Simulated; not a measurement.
# CsSnBr3: what the settings do to the optical spectrum, part 2 of 2

Aim: to see which settings the spectrum of CsSnBr3 depends on, and what each costs.

DFT, PBE, plane-wave PAW, default files, scalar-relativistic, independent-particle optical response without local fields.

So far, electronic dielectric constant ε∞, mean over x, y and z (by symmetry where fewer were run): step 2 (spectrum) 7.30.

In doubt: masses and optical values from hybrid runs of this build are listed as unsure, which bears on optical spectra.

### Step 6. Spin-orbit coupling

Does spin-orbit coupling matter here? It needs spinor wave functions, so it costs several times more.

This step: DFT, PBE, plane-wave PAW, default files, with spin-orbit coupling, independent-particle optical response without local fields.

input.yaml reads:

```yaml
crystal:
  lattice:
    - [5.83900561, 0.0, 0.0]
    - [0.0, 5.83900561, 0.0]
    - [0.0, 0.0, 5.83900561]
  atoms:
    - { symbol: Cs, position: [0.0, 0.0, 0.0] }
    - { symbol: Sn, position: [0.5, 0.5, 0.5] }
    - { symbol: Br, position: [0.0, 0.5, 0.5] }
    - { symbol: Br, position: [0.5, 0.5, 0.0] }
    - { symbol: Br, position: [0.5, 0.0, 0.5] }
kpoints:
  mp_grid: { grid: [4, 4, 4] }
scf:
  occupations: { method: fixed }
hamiltonian:
  xc: pbe
  pseudopotentials: { kind: paw_fr }
magnetization:
  noncollinear: true
  spin_orbit: true
output:
  optics:
    e_range: [0, 20]
    de: 0.05
    sigma: 0.1
    nscf_kmesh: { grid: [4, 4, 4] }
    bands: { spectra_wanted_up_to: 20 }
```

The run is started by

```
dft run input.yaml --threads 4 --pin off --max-ram 8192MiB --backend cpu --events-out ev --progress --plain --runs-dir out
```

Numbers of over 12 decimals in the logs are rounded to 6 here.

The program printed:

```text
[...]
Crystal: 5 atoms, lattice volume = 199.075 Å³
Basis set: ecut = 420 eV, 3887 PW (Γ)
Bands: 54, of which v1, the nominal top of the filled ones, is band 44 counted from 1 (43 counted from 0)
[...]
k-points: 10 of 64
[...]
SCF 1 converged in 11 iterations: F = -20058.136724 eV  dr2 = 2.30e-12
[...]
SCF converged after 11 iterations
Magnetization: |M| = 0.0000 μB,  M = (+0.0000, +0.0000, +0.0000) μB
[...]
Free energy (F): -20058.136724 eV
[...]
Fermi energy:    4.562139 eV
[...]
(head of the table of spectra)
# eps_inf(xx yy zz) = 8.227611 8.227611 8.227611
# eps_inf_bands = all
# eps_inf_summed_bands(xx yy zz) = 8.203971 8.203971 8.203971
# eps_inf_completed(xx yy zz) = 8.227611 8.227611 8.227611
# k_sum = mesh_cells
# eps2_relative_error = 0.0010
# eps_inf_relative_error = 0.0085
# f_sum_n_eff(xx yy zz) = 37.379016 37.379016 37.379016 of n_electrons = 44.000000
# f_sum_n_eff_momentum_only(xx yy zz) = 33.520374 33.520374 33.520374
# n_bands = 202
# n_bands_set_by = photon_energy
# valid_up_to_ev = 26.076698
# evaluated_top_ev = 50.200000
# all_electron_strengths = true
# band_completion = completed
# lanczos_steps = 7
# wanted_up_to_ev = 20.000000
# change_inside_cells = 0.0007 (estimated)
```

Elapsed: 3.6 min, on 4 threads of Intel Xeon Platinum 8488C (Sapphire Rapids), shared host; peak memory 3.2 GiB; 13 min of CPU time.

Numbers from this step:

```
electronic dielectric constant ε∞, mean over x, y and z (by symmetry where fewer were run)                                                          : 8.228
absorption onset, first axis (α over 10⁴ cm⁻¹, or the direct gap if that lies higher)                                                               : 0.5047 eV
main peak of Im epsilon, first axis                                                                                                                 : 2.204 eV
photocurrent from vertical transitions in a film 500 nm thick on a perfect mirror (two passes), AM1.5G, no front reflection, all carriers collected : 64.87 mA/cm²
least direct gap on the mesh                                                                                                                        : 0.1398 eV
bands summed                                                                                                                                        : 202
spectra valid up to                                                                                                                                 : 26.08 eV
program's estimate of the k-sum error in Im epsilon                                                                                                 : 0.1 %
electrons in the f-sum                                                                                                                              : 37.38
```

The Im ε has structure finer than the step of the table below, so its rows give means over 1 eV, whole bins alone (the curve runs from 0 to 20 eV). Peaks (eV: height): base run 2.0: 5.86, 4.3: 4.05, 7.2: 4.71, 9.7: 3.52, 13.6: 3.25, 14.2: 3.33; spin-orbit coupling 2.2: 5.46, 7.2: 4.40, 9.6: 3.36, 13.1: 2.78, 13.8: 2.68.

The runs together. Table of Im ε by photon energy; means over each step:

| photon energy (eV) | base run | spin-orbit coupling |
| --- | --- | --- |
| 1 | 1.90 | 2.11 |
| 2 | 4.70 | 4.83 |
| 3 | 4.69 | 4.68 |
| 4 | 3.33 | 3.24 |
| 5 | 2.49 | 2.46 |
| 6 | 2.07 | 2.08 |
| 7 | 3.44 | 3.42 |
| 8 | 2.68 | 2.67 |
| 9 | 2.16 | 2.23 |
| 10 | 2.81 | 2.74 |
| 11 | 1.84 | 1.86 |
| 12 | 1.43 | 1.62 |
| 13 | 2.06 | 2.15 |
| 14 | 2.69 | 1.97 |
| 15 | 1.14 | 1.52 |
| 16 | 0.944 | 0.923 |
| 17 | 0.704 | 0.735 |
| 18 | 0.501 | 0.531 |
| 19 | 0.443 | 0.444 |

ε∞ goes from 7.30 to 8.23, the least direct gap goes from 0.497 to 0.140 eV, the onset goes from 0.585 to 0.505 eV and the main peak goes from 2.07 to 2.20 eV, at 17 times the base run's time.

### Step 7. The ladder

Times are for 4 threads of Intel Xeon Platinum 8488C (Sapphire Rapids), shared host. Results by setting:

| no. | run | least direct gap on the mesh (eV) | electronic dielectric constant ε∞, mean over x, y and z (by symmetry where fewer were run) | time | memory (GiB) |
| --- | --- | --- | --- | --- | --- |
| 1 | spectrum | 0.4967 | 7.297 | 13 s | 1.4 |
| 2 | base functional on a coarse mesh, 3×3×3 (k not converged) | 3.265 | 3.523 | 1.8 s | 0.56 |
| 3 | hybrid HSE06 (k not converged) | 3.829 | 3.110 | 1.9 min | 2.2 |
| 4 | functional LDA | 0.4293 | 7.816 | 20 s | 1.4 |
| 5 | spin-orbit coupling | 0.1398 | 8.228 | 3.6 min | 3.2 |

### Step 8. Summary of results

```
electronic dielectric constant ε∞, mean over x, y and z (by symmetry where fewer were run) (independent particles)                                  : 7.30
absorption onset, first axis (α over 10⁴ cm⁻¹, or the direct gap if that lies higher)                                                               : 0.585 eV
main peak of Im epsilon, first axis                                                                                                                 : 2.07 eV
photocurrent from vertical transitions in a film 500 nm thick on a perfect mirror (two passes), AM1.5G, no front reflection, all carriers collected : 62.9 mA/cm²
```

**Reading.** ε∞ moves most in “spin-orbit coupling” (+13 %), “hybrid HSE06, against base functional on a coarse mesh, 3×3×3” (-12 %) and “functional LDA” (+7 %). The absorption coefficient passes 10⁴ cm⁻¹ at 0.58 eV, in the infrared, so it absorbs across the visible. Across the runs of step 7 the least direct gap on the mesh runs from 0.140 eV (spin-orbit coupling) to 3.83 eV (hybrid HSE06 (k not converged)), while the wall time spans a factor of 121. Excitons and phonon-assisted transitions are missing, and so are local fields; PBE gaps are as a rule too small, which pulls the onset down and ε∞ up. In the base run ε includes the program's bounded estimate of what the bands above those summed add. Spin-orbit coupling is left out of the base run although heavy atoms are present.

[Logs are printed without paths, hosts, clocks, repeated set-up lines and the standing remarks that a program may print on its own settings, such as how far it seeks lower states.]

[Hosts, paths, dates, database ids (printed as entryN), source tags and the programs' standing remarks are cut or masked in the printed files.]
